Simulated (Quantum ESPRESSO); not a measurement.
# Li2O (Fm-3m): phonons by level of theory, part 5 of 7

Wanted: the same phonon run on Li2O (Fm-3m) at several levels.

Quantum ESPRESSO 7.5; DFT LDA, scalar-relativistic, plane waves, PseudoDojo norm-conserving pseudopotentials.

So far, mean static dielectric tensor (ions relaxed, fixed cell): step 6 (zone-centre analysis) 6.89; step 11 (PBE PseudoDojo norm-conserving, cell volume +9.0 %) 7.76; step 18 (PBE D3(BJ) GBRV ultrasoft, cell volume +2.1 %, cutoff 45 Ry) 6.84.

## (19) A frozen mode, PBE+D3(BJ), GBRV ultrasoft

Level of this step: DFT PBE+D3(BJ), scalar-relativistic, plane waves, GBRV ultrasoft pseudopotentials (Quantum ESPRESSO).

The atoms are moved along one mode, by 0.015 Å at most in any Cartesian component, and the restoring forces give its frequency without the response code: a check of the response kernel of this functional.

The input, frozen.in:

```
&control
   calculation = 'scf'
   prefix = 'x'
   outdir = './tmp'
   pseudo_dir = './pseudo'
   tprnfor = .true.
/
&system
   ibrav = 2
   celldm(1) = 8.54579756
   nat = 3
   ntyp = 2
   ecutwfc = 45.0
   ecutrho = 270.0
   occupations = 'fixed'
   nbnd = 8
   vdw_corr = 'grimme-d3'
   dftd3_version = 4
   dftd3_threebody = .false.
/
&electrons
   conv_thr = 1.0d-11
   mixing_beta = 0.7
   electron_maxstep = 100
/
ATOMIC_SPECIES
 Li      6.9400  Li.upf
 O      15.9990  O.upf
ATOMIC_POSITIONS crystal
 Li     0.751149324   0.755484554   0.748715200
 Li     0.248850676   0.244515446   0.251284800
 O      0.000000000   0.000000000   0.000000000
K_POINTS automatic
 12 12 12 0 0 0
```

Run with:

```sh
> OMP_NUM_THREADS=1 mpirun -n 4 pw.x -nk 4 -in frozen.in > frozen.out
```

Log:

```text
[banners, grids, parts of the stress and lines that vanish by symmetry left out]
[banner, memory and clock lines left out]
Program PWSCF v.7.5

[...]
kinetic-energy cutoff     =      45.0000  Ry
     charge density cutoff     =     270.0000  Ry
     scf convergence threshold =      1.0E-11
[...]
Exchange-correlation= SLA  PW   PBE  PBE
                           (   1   4   3   4   0   0   0)
[...]
2 Sym. Ops., with inversion, found
[...]
number of k points=   868
[...]
End of self-consistent calculation
[...]
highest occupied, lowest unoccupied level (ev):     3.2655    8.3555
!    total energy              =     -61.56534641 Ry
[...]
convergence has been achieved in  16 iterations
[...]
atom    1 type  1   force =    -0.00001006   -0.00295443   -0.00467256
     atom    2 type  1   force =     0.00001006    0.00295443    0.00467256
     atom    3 type  2   force =     0.00000000    0.00000000    0.00000000
     Total force =     0.007818     Total SCF correction =     0.000000

     XML data file, charge density, pseudopotentials, collected wavefunctions
```

Run time: 28 s. Hardware: 4 MPI ranks of Arm Neoverse V2, shared host; 1.8 min of CPU time.

This step gave:

```
gap on the k-mesh              : 5.09 eV
frequency from the forces      : 560 cm⁻¹
frequency from linear response : 560.7 cm⁻¹
```

The forces give 560.0 cm⁻¹ against 560.7 cm⁻¹ from linear response after the sum rule and 560.1 cm⁻¹ before it.

## (20) Check by a frozen phonon, PBE+D3(BJ), GBRV ultrasoft

The atoms are moved along one mode, by 0.015 Å at most in any Cartesian component, and the restoring forces give its frequency without the response code: a check of the response kernel of this functional.

Edit frozen.in of step 19 so:

```diff
@@ -29,5 +29,5 @@
 ATOMIC_POSITIONS crystal
- Li     0.751149324   0.755484554   0.748715200
- Li     0.248850676   0.244515446   0.251284800
- O      0.000000000   0.000000000   0.000000000
+ Li     0.753316939   0.746683061   0.746683061
+ Li     0.253316939   0.246683061   0.246683061
+ O     -0.002877889   0.002877889   0.002877889
 K_POINTS automatic
```

Log:

```text
[banners, grids, parts of the stress and lines that vanish by symmetry left out]
[banner, memory and clock lines left out]
Program PWSCF v.7.5

[...]
kinetic-energy cutoff     =      45.0000  Ry
     charge density cutoff     =     270.0000  Ry
     scf convergence threshold =      1.0E-11
[...]
Exchange-correlation= SLA  PW   PBE  PBE
                           (   1   4   3   4   0   0   0)
[...]
8 Sym. Ops. (no inversion) found
[...]
number of k points=   163
[...]
End of self-consistent calculation
[...]
highest occupied, lowest unoccupied level (ev):     3.2307    8.3546
!    total energy              =     -61.56534938 Ry
[...]
convergence has been achieved in  14 iterations
[...]
atom    1 type  1   force =    -0.00000000    0.00344886   -0.00000000
     atom    2 type  1   force =     0.00000000    0.00344886    0.00000000
     atom    3 type  2   force =     0.00000000   -0.00689773    0.00000000
     Total force =     0.008448     Total SCF correction =     0.000000

     XML data file, charge density, pseudopotentials, collected wavefunctions
```

Wall time 5.7 s (4 MPI ranks); 22 s of CPU time.

Numbers from this step:

| Quantity | Value |
| --- | --- |
| gap on the k-mesh | 5.124 eV |
| frequency from the forces | 481.3 cm⁻¹ |
| frequency from linear response | 481.6 cm⁻¹ |

The forces give 481.3 cm⁻¹ against 481.6 cm⁻¹ from linear response after the sum rule and 481.2 cm⁻¹ before it.

## (21) Relaxing the cell and atoms, Wu-Cohen GGA, GBRV ultrasoft

The potential files stay those of the level before; they were made for another functional, which input_dft overrides.

This step: DFT Wu-Cohen GGA, scalar-relativistic, plane waves, GBRV ultrasoft pseudopotentials (Quantum ESPRESSO 7.5).

The input, relax.in:

```
&control
   calculation = 'vc-relax'
   prefix = 'x'
   outdir = './tmp'
   pseudo_dir = './pseudo'
   tprnfor = .true.
   tstress = .true.
   forc_conv_thr = 2.0d-05
   etot_conv_thr = 1.0d-07
   nstep = 40
/
&system
   ibrav = 2
   celldm(1) = 8.48694085
   nat = 3
   ntyp = 2
   ecutwfc = 54
   ecutrho = 324.0
   input_dft = 'wc'
   occupations = 'fixed'
   nbnd = 8
/
&electrons
   conv_thr = 1.0d-11
   mixing_beta = 0.7
   electron_maxstep = 100
/
&ions
/
&cell
   press_conv_thr = 0.2
/
ATOMIC_SPECIES
 Li      6.9400  Li.upf
 O      15.9990  O.upf
ATOMIC_POSITIONS crystal
 Li     0.750000000   0.750000000   0.750000000
 Li     0.250000000   0.250000000   0.250000000
 O      0.000000000   0.000000000   0.000000000
K_POINTS automatic
 10 10 10 0 0 0
```

Run with:

```sh
> OMP_NUM_THREADS=1 mpirun -n 4 pw.x -nk 4 -in relax.in > relax.out
```

Log:

```text
[banners, grids, parts of the stress and lines that vanish by symmetry left out]
[banner, memory and clock lines left out]
Program PWSCF v.7.5

[...]
Exchange-correlation= WC
                           (   1   4  11   4   0   0   0)
[...]
kinetic-energy cutoff     =      54.0000  Ry
     charge density cutoff     =     324.0000  Ry
     scf convergence threshold =      1.0E-11
[...]
energy convergence thresh.=      1.0E-07
     force convergence thresh. =      2.0E-05
     press convergence thresh. =      2.0E-01
     Exchange-correlation= WC
                           (   1   4  11   4   0   0   0)
[...]
48 Sym. Ops., with inversion, found
[...]
number of k points=    47
[...]
End of self-consistent calculation
[...]
highest occupied, lowest unoccupied level (ev):     3.2637    8.2725
!    total energy              =     -61.33635249 Ry
[...]
scf convergence threshold =      1.0E-13
[...]
press convergence thresh. =      2.0E-01
     Exchange-correlation= WC
                           (   1   4  11   4   0   0   0)
[...]
48 Sym. Ops., with inversion, found
[...]
number of k points=    47
[...]
c_bands:  1 eigenvalues not converged
[...]
End of self-consistent calculation
[...]
highest occupied, lowest unoccupied level (ev):     2.7936    7.6820
!    total energy              =     -61.33855124 Ry
[...]
convergence has been achieved in  25 iterations
[...]
atom    1 type  1   force =     0.00000000   -0.00000000    0.00000000
     atom    2 type  1   force =    -0.00000000    0.00000000   -0.00000000
     atom    3 type  2   force =    -0.00000000   -0.00000000   -0.00000000
     Total force =     0.000000     Total SCF correction =     0.000000
[...]
total   stress  (Ry/bohr**3)                   (kbar)     P=        0.22
[...]
XML data file, charge density, pseudopotentials, collected wavefunctions
```

Wall time 15 s (4 MPI ranks); 59 s of CPU time.

Relaxation path:

| step | energy less that of the first step (eV) | largest force (eV/Å) | pressure (GPa) | volume (Å³) |
| --- | --- | --- | --- | --- |
| 1 | 0.0000 | 0.0000 | 6.19 | 22.65 |
| 2 | -0.0207 | 0.0000 | 3.05 | 23.37 |
| 3 | -0.0282 | 0.0000 | 0.26 | 24.12 |
| 4 | -0.0283 | 0.0000 | 0.01 | 24.19 |
| 5 | -0.0283 | 0.0000 | 0.00 | 24.19 |
| 6 | -0.0299 | 0.0000 | 0.02 | 24.19 |

| conventional cell, symmetrised | before | after | change |
| --- | --- | --- | --- |
| a (Å) | 4.491 | 4.591 | +2.2 % |
| b (Å) | 4.491 | 4.591 | +2.2 % |
| c (Å) | 4.491 | 4.591 | +2.2 % |
| volume (Å³/atom) | 7.55 | 8.06 | +6.8 % |

Final coordinates:

```cif
data_structure
_symmetry_space_group_name_H-M 'P 1'
_symmetry_Int_Tables_number 1
_cell_length_a 3.2464
_cell_length_b 3.2464
_cell_length_c 3.2464
_cell_angle_alpha 60.000
_cell_angle_beta 60.000
_cell_angle_gamma 60.000
_cell_volume 24.19
loop_
_atom_site_label
_atom_site_type_symbol
_atom_site_fract_x
_atom_site_fract_y
_atom_site_fract_z
_atom_site_occupancy
Li1 Li 0.75000 0.75000 0.75000 1
Li2 Li 0.25000 0.25000 0.25000 1
O3 O 0.00000 0.00000 0.00000 1
```

This step gave:

| Item | Value |
| --- | --- |
| volume per atom | 8.064 Å³ |
| pressure | 0.02200 GPa |
| gap on the k-mesh | 4.888 eV |

The volume changes by +6.8 % from the cell with which this run began.

## (22) Self-consistent run for the response, Wu-Cohen GGA, GBRV ultrasoft

The input, scf.in:

```
&control
   calculation = 'scf'
   prefix = 'x'
   outdir = './tmp'
   pseudo_dir = './pseudo'
   tprnfor = .true.
   tstress = .true.
/
&system
   ibrav = 2
   celldm(1) = 8.67596408
   nat = 3
   ntyp = 2
   ecutwfc = 45.0
   ecutrho = 270.0
   input_dft = 'wc'
   occupations = 'fixed'
   nbnd = 8
/
&electrons
   conv_thr = 1.0d-12
   mixing_beta = 0.7
   electron_maxstep = 100
/
ATOMIC_SPECIES
 Li      6.9400  Li.upf
 O      15.9990  O.upf
ATOMIC_POSITIONS crystal
 Li     0.750000000   0.750000000   0.750000000
 Li     0.250000000   0.250000000   0.250000000
 O      0.000000000   0.000000000   0.000000000
K_POINTS automatic
 12 12 12 0 0 0
```

Run with:

```sh
> OMP_NUM_THREADS=1 mpirun -n 4 pw.x -nk 4 -in scf.in > scf.out
```

Log:

```text
[banners, grids, parts of the stress and lines that vanish by symmetry left out]
[banner, memory and clock lines left out]
Program PWSCF v.7.5

[...]
Exchange-correlation= WC
                           (   1   4  11   4   0   0   0)
[...]
kinetic-energy cutoff     =      45.0000  Ry
     charge density cutoff     =     270.0000  Ry
     scf convergence threshold =      1.0E-12
[...]
Exchange-correlation= WC
                           (   1   4  11   4   0   0   0)
[...]
48 Sym. Ops., with inversion, found
[...]
number of k points=    72
[...]
End of self-consistent calculation
[...]
highest occupied, lowest unoccupied level (ev):     2.7939    7.6825
!    total energy              =     -61.33809232 Ry
[...]
convergence has been achieved in  12 iterations
[...]
atom    1 type  1   force =     0.00000000    0.00000000   -0.00000000
     atom    2 type  1   force =    -0.00000000   -0.00000000    0.00000000
     atom    3 type  2   force =    -0.00000000   -0.00000000   -0.00000000
     Total force =     0.000000     Total SCF correction =     0.000000
[...]
total   stress  (Ry/bohr**3)                   (kbar)     P=        0.91
[...]
XML data file, charge density, pseudopotentials, collected wavefunctions
```

It took 4.1 s on 4 MPI ranks; 16 s of CPU time.

Read from the output:

```yaml
pressure: 0.09100 GPa
gap_on_the_k_mesh: 4.889 eV
```

## (23) Zone-centre response, Wu-Cohen GGA, GBRV ultrasoft

It starts from a fresh copy of the ground state of step 22.

The input, ph.in:

```
phonons
&inputph
   prefix = 'x'
   outdir = './tmp'
   fildyn = 'g.dyn'
   tr2_ph = 1.0d-18
   epsil = .true.
/
0.000000000000 0.000000000000 0.000000000000
```

Run with:

```sh
> OMP_NUM_THREADS=1 mpirun -n 4 ph.x -nk 4 -in ph.in > ph.out
```

Log:

```text
[banners, grids, parts of the stress and lines that vanish by symmetry left out]
[banner, memory and clock lines left out]
Program PHONON v.7.5

[...]
Exchange-correlation= WC
                           (   1   4  11   4   0   0   0)
[...]
kinetic-energy cut-off    =      45.0000  Ry
     charge density cut-off    =     270.0000  Ry
     convergence threshold     =      1.0E-18
[...]
Exchange-correlation= WC
                           (   1   4  11   4   0   0   0)
[...]
q = (   0.0000000   0.0000000   0.0000000 )
     49 Sym.Ops. (with q -> -q+G )
     G cutoff =  514.8012  (  12051 G-vectors)     FFT grid: ( 36, 36, 36)
     G cutoff =  343.2008  (   6615 G-vectors)  smooth grid: ( 27, 27, 27)
     number of k points=    72
[...]
Mode symmetry, O_h (m-3m)  point group:
[...]
Dielectric constant
[...]
End of electric fields calculation
          Dielectric constant in cartesian axis
[...]
Effective charges Sum: Mean:       -0.02032
[...]
Effective charges (d Force / dE) in cartesian axis with asr applied:
           atom    1  Li    Mean Z*:        0.89634
[...]
atom    2  Li    Mean Z*:        0.89634
[...]
atom    3  O     Mean Z*:       -1.79268
[...]
q = (    0.000000000   0.000000000   0.000000000 )
[...]
freq (    1) =       0.163885 [THz] =       5.466616 [cm-1]
     freq (    2) =       0.163885 [THz] =       5.466616 [cm-1]
     freq (    3) =       0.163885 [THz] =       5.466616 [cm-1]
     freq (    4) =      13.245360 [THz] =     441.817643 [cm-1]
     freq (    5) =      13.245360 [THz] =     441.817643 [cm-1]
     freq (    6) =      13.245360 [THz] =     441.817643 [cm-1]
     freq (    7) =      15.996490 [THz] =     533.585468 [cm-1]
     freq (    8) =      15.996490 [THz] =     533.585468 [cm-1]
     freq (    9) =      15.996490 [THz] =     533.585468 [cm-1]
[...]
Mode symmetry, O_h (m-3m)  point group:
     freq (   1-   3) =          5.5  [cm-1]   --> T_1u G_15  G_4- I
     freq (   4-   6) =        441.8  [cm-1]   --> T_1u G_15  G_4- I
     freq (   7-   9) =        533.6  [cm-1]   --> T_2g G_25' G_5+ R
```

Wall time 69 s (4 MPI ranks); 4.6 min of CPU time.

Read from the output:

| Quantity | Value |
| --- | --- |
| miss of the charge sum rule | 0.02031 e |
| largest acoustic frequency at the zone centre before the sum rule | 5.47 cm⁻¹ |
| highest optical zone-centre mode (no LO-TO term) | 533.6 cm⁻¹ |
| lowest optical zone-centre mode | 441.8 cm⁻¹ |
| mean high-frequency dielectric constant | 2.941 |
| largest Born charge in size (third of the trace) | 1.799 e |

Born charge (rows field, columns displacement), before the sum rule (e), principal values of the symmetric part by kind of site:

| atom | atoms with these values | low | middle | high | mean |
| --- | --- | --- | --- | --- | --- |
| Li1 | 2 | 0.89 | 0.89 | 0.89 | 0.89 |
| O3 | 1 | -1.80 | -1.80 | -1.80 | -1.80 |

In full for O3:

```
-1.80  0.00  0.00
 0.00 -1.80  0.00
 0.00  0.00 -1.80
```

The acoustic modes at Γ come out as far as 5.5 cm⁻¹ from zero, where they should vanish, a small numerical error; the Born charges miss their sum rule by 0.020 e, which is fair.

## (24) Zone-centre analysis, Wu-Cohen GGA, GBRV ultrasoft

The input, dynmat.in:

```
&input
   fildyn = 'g.dyn'
   asr = 'simple'
   fileig = 'dynmat.eig'
   lperm = .true.
/
```

Run with:

```sh
> dynmat.x -in dynmat.in > dynmat.out
```

Log:

```text
[banners, grids, parts of the stress and lines that vanish by symmetry left out]
[banner, memory and clock lines left out]
Program DYNMAT v.7.5

     Reading Dynamical Matrix from file g.dyn
     ...Force constants read
     ...epsilon and Z* read
     A direction for q was not specified:TO-LO splitting will be absent

     Polarizability (A^3 units)
     multiply by 0.607206 for Clausius-Mossotti correction
         3.736265    0.000000    0.000000
         0.000000    3.736265   -0.000000
[...]
IR activities are in (D/A)^2/amu units

# mode   [cm-1]    [THz]      IR
    1     -0.00   -0.0000    0.0000
    2     -0.00   -0.0000    0.0000
[...]
8    533.59   15.9966    0.0000
    9    533.59   15.9966    0.0000

Electronic dielectric permittivity tensor (relative, adimensional)
[...]
... with zone-center polar mode contributions
[...]
-0.000000    7.446593    0.000000
        -0.000000    0.000000    7.446593

[end of the log left out, with the tail of the file of modes that dynmat.x writes under the same name]
```

Elapsed: 0.47 s, on 1 thread.

This step gave:

```yaml
mean_static_dielectric_constant: 7.447
```

Unit eigenvectors of the mass-weighted matrix after the sum rule; no LO-TO term. Modes at Γ, with each element's share of the kinetic energy:

| mode | frequency (cm⁻¹) | symmetry | Li % | O % |
| --- | --- | --- | --- | --- |
| 1 | 0.0 | acoustic | 46 | 54 |
| 2 | 0.0 | acoustic | 46 | 54 |
| 3 | 0.0 | acoustic | 46 | 54 |
| 4 | 441.8 | T1u | 54 | 46 |
| 5 | 441.8 | T1u | 54 | 46 |
| 6 | 441.8 | T1u | 54 | 46 |
| 7 | 533.6 | T2g | 100 | 0 |
| 8 | 533.6 | T2g | 100 | 0 |
| 9 | 533.6 | T2g | 100 | 0 |

With Wu-Cohen GGA and GBRV ultrasoft the highest optical mode lies at 534 cm⁻¹, -5.2 % from the first level, in a cell 6.8 % larger.

## (25) Check by a frozen phonon, Wu-Cohen GGA, GBRV ultrasoft

The atoms are moved along one mode, by 0.015 Å at most in any Cartesian component, and the restoring forces give its frequency without the response code: a check of the response kernel of this functional.

The input, frozen.in:

```
&control
   calculation = 'scf'
   prefix = 'x'
   outdir = './tmp'
   pseudo_dir = './pseudo'
   tprnfor = .true.
/
&system
   ibrav = 2
   celldm(1) = 8.67596408
   nat = 3
   ntyp = 2
   ecutwfc = 45.0
   ecutrho = 270.0
   input_dft = 'wc'
   occupations = 'fixed'
   nbnd = 8
/
&electrons
   conv_thr = 1.0d-11
   mixing_beta = 0.7
   electron_maxstep = 100
/
ATOMIC_SPECIES
 Li      6.9400  Li.upf
 O      15.9990  O.upf
ATOMIC_POSITIONS crystal
 Li     0.746619558   0.753153908   0.753380442
 Li     0.253380442   0.246846092   0.246619558
 O      0.000000000   0.000000000   0.000000000
K_POINTS automatic
 12 12 12 0 0 0
```

Run with:

```sh
> OMP_NUM_THREADS=1 mpirun -n 4 pw.x -nk 4 -in frozen.in > frozen.out
```

Log:

```text
[banners, grids, parts of the stress and lines that vanish by symmetry left out]
[banner, memory and clock lines left out]
Program PWSCF v.7.5

[...]
Exchange-correlation= WC
                           (   1   4  11   4   0   0   0)
[...]
kinetic-energy cutoff     =      45.0000  Ry
     charge density cutoff     =     270.0000  Ry
     scf convergence threshold =      1.0E-11
[...]
Exchange-correlation= WC
                           (   1   4  11   4   0   0   0)
[...]
2 Sym. Ops., with inversion, found
[...]
number of k points=   868
[...]
End of self-consistent calculation
[...]
highest occupied, lowest unoccupied level (ev):     2.8224    7.6821
!    total energy              =     -61.33797196 Ry
[...]
convergence has been achieved in  11 iterations
[...]
atom    1 type  1   force =    -0.00000381   -0.00424250    0.00014689
     atom    2 type  1   force =     0.00000381    0.00424250   -0.00014689
     atom    3 type  2   force =     0.00000000    0.00000000    0.00000000
     Total force =     0.006003     Total SCF correction =     0.000000

     XML data file, charge density, pseudopotentials, collected wavefunctions
```

It took 32 s on 4 MPI ranks.

This step gave:

```
gap on the k-mesh              : 4.860 eV
frequency from the forces      : 533.8 cm⁻¹
frequency from linear response : 533.6 cm⁻¹
```

The forces give 533.8 cm⁻¹ against 533.6 cm⁻¹ from linear response after the sum rule.

## (26) A frozen mode, Wu-Cohen GGA, GBRV ultrasoft

The atoms are moved along one mode, by 0.015 Å at most in any Cartesian component, and the restoring forces give its frequency without the response code: a check of the response kernel of this functional.

Edit frozen.in of step 25 so:

```diff
@@ -27,5 +27,5 @@
 ATOMIC_POSITIONS crystal
- Li     0.746619558   0.753153908   0.753380442
- Li     0.253380442   0.246846092   0.246619558
- O      0.000000000   0.000000000   0.000000000
+ Li     0.753680266   0.746319734   0.747145916
+ Li     0.253680266   0.246319734   0.247145916
+ O     -0.003193143   0.003193143   0.002476289
 K_POINTS automatic
```

Log:

```text
[banners, grids, parts of the stress and lines that vanish by symmetry left out]
[banner, memory and clock lines left out]
Program PWSCF v.7.5

[...]
Exchange-correlation= WC
                           (   1   4  11   4   0   0   0)
[...]
kinetic-energy cutoff     =      45.0000  Ry
     charge density cutoff     =     270.0000  Ry
     scf convergence threshold =      1.0E-11
[...]
Exchange-correlation= WC
                           (   1   4  11   4   0   0   0)
[...]
2 Sym. Ops. (no inversion) found
[...]
number of k points=   476
[...]
End of self-consistent calculation
[...]
highest occupied, lowest unoccupied level (ev):     2.7947    7.6812
!    total energy              =     -61.33793601 Ry
[...]
convergence has been achieved in  12 iterations
[...]
atom    1 type  1   force =     0.00036899    0.00290560    0.00004032
     atom    2 type  1   force =     0.00036899    0.00290560   -0.00004032
     atom    3 type  2   force =    -0.00073798   -0.00581121    0.00000000
     Total force =     0.007175     Total SCF correction =     0.000000

     XML data file, charge density, pseudopotentials, collected wavefunctions
```

Elapsed: 19 s, on 4 MPI ranks; 75 s of CPU time.

Numbers from this step:

| Quantity | Value |
| --- | --- |
| gap on the k-mesh | 4.886 eV |
| frequency from the forces | 441.8 cm⁻¹ |
| frequency from linear response | 441.8 cm⁻¹ |

The forces give 441.8 cm⁻¹ against 441.8 cm⁻¹ from linear response after the sum rule.

(Continued in part 6 of 7.)

[Host names and launcher messages were left out of these logs when they were recorded.]

[Logs are printed without paths, hosts, clocks, repeated set-up lines and the standing remarks that a program may print on its own settings, such as how far it seeks lower states.]

[Hosts, paths, dates, database ids (printed as entryN), source tags and the programs' standing remarks are cut or masked in the printed files.]
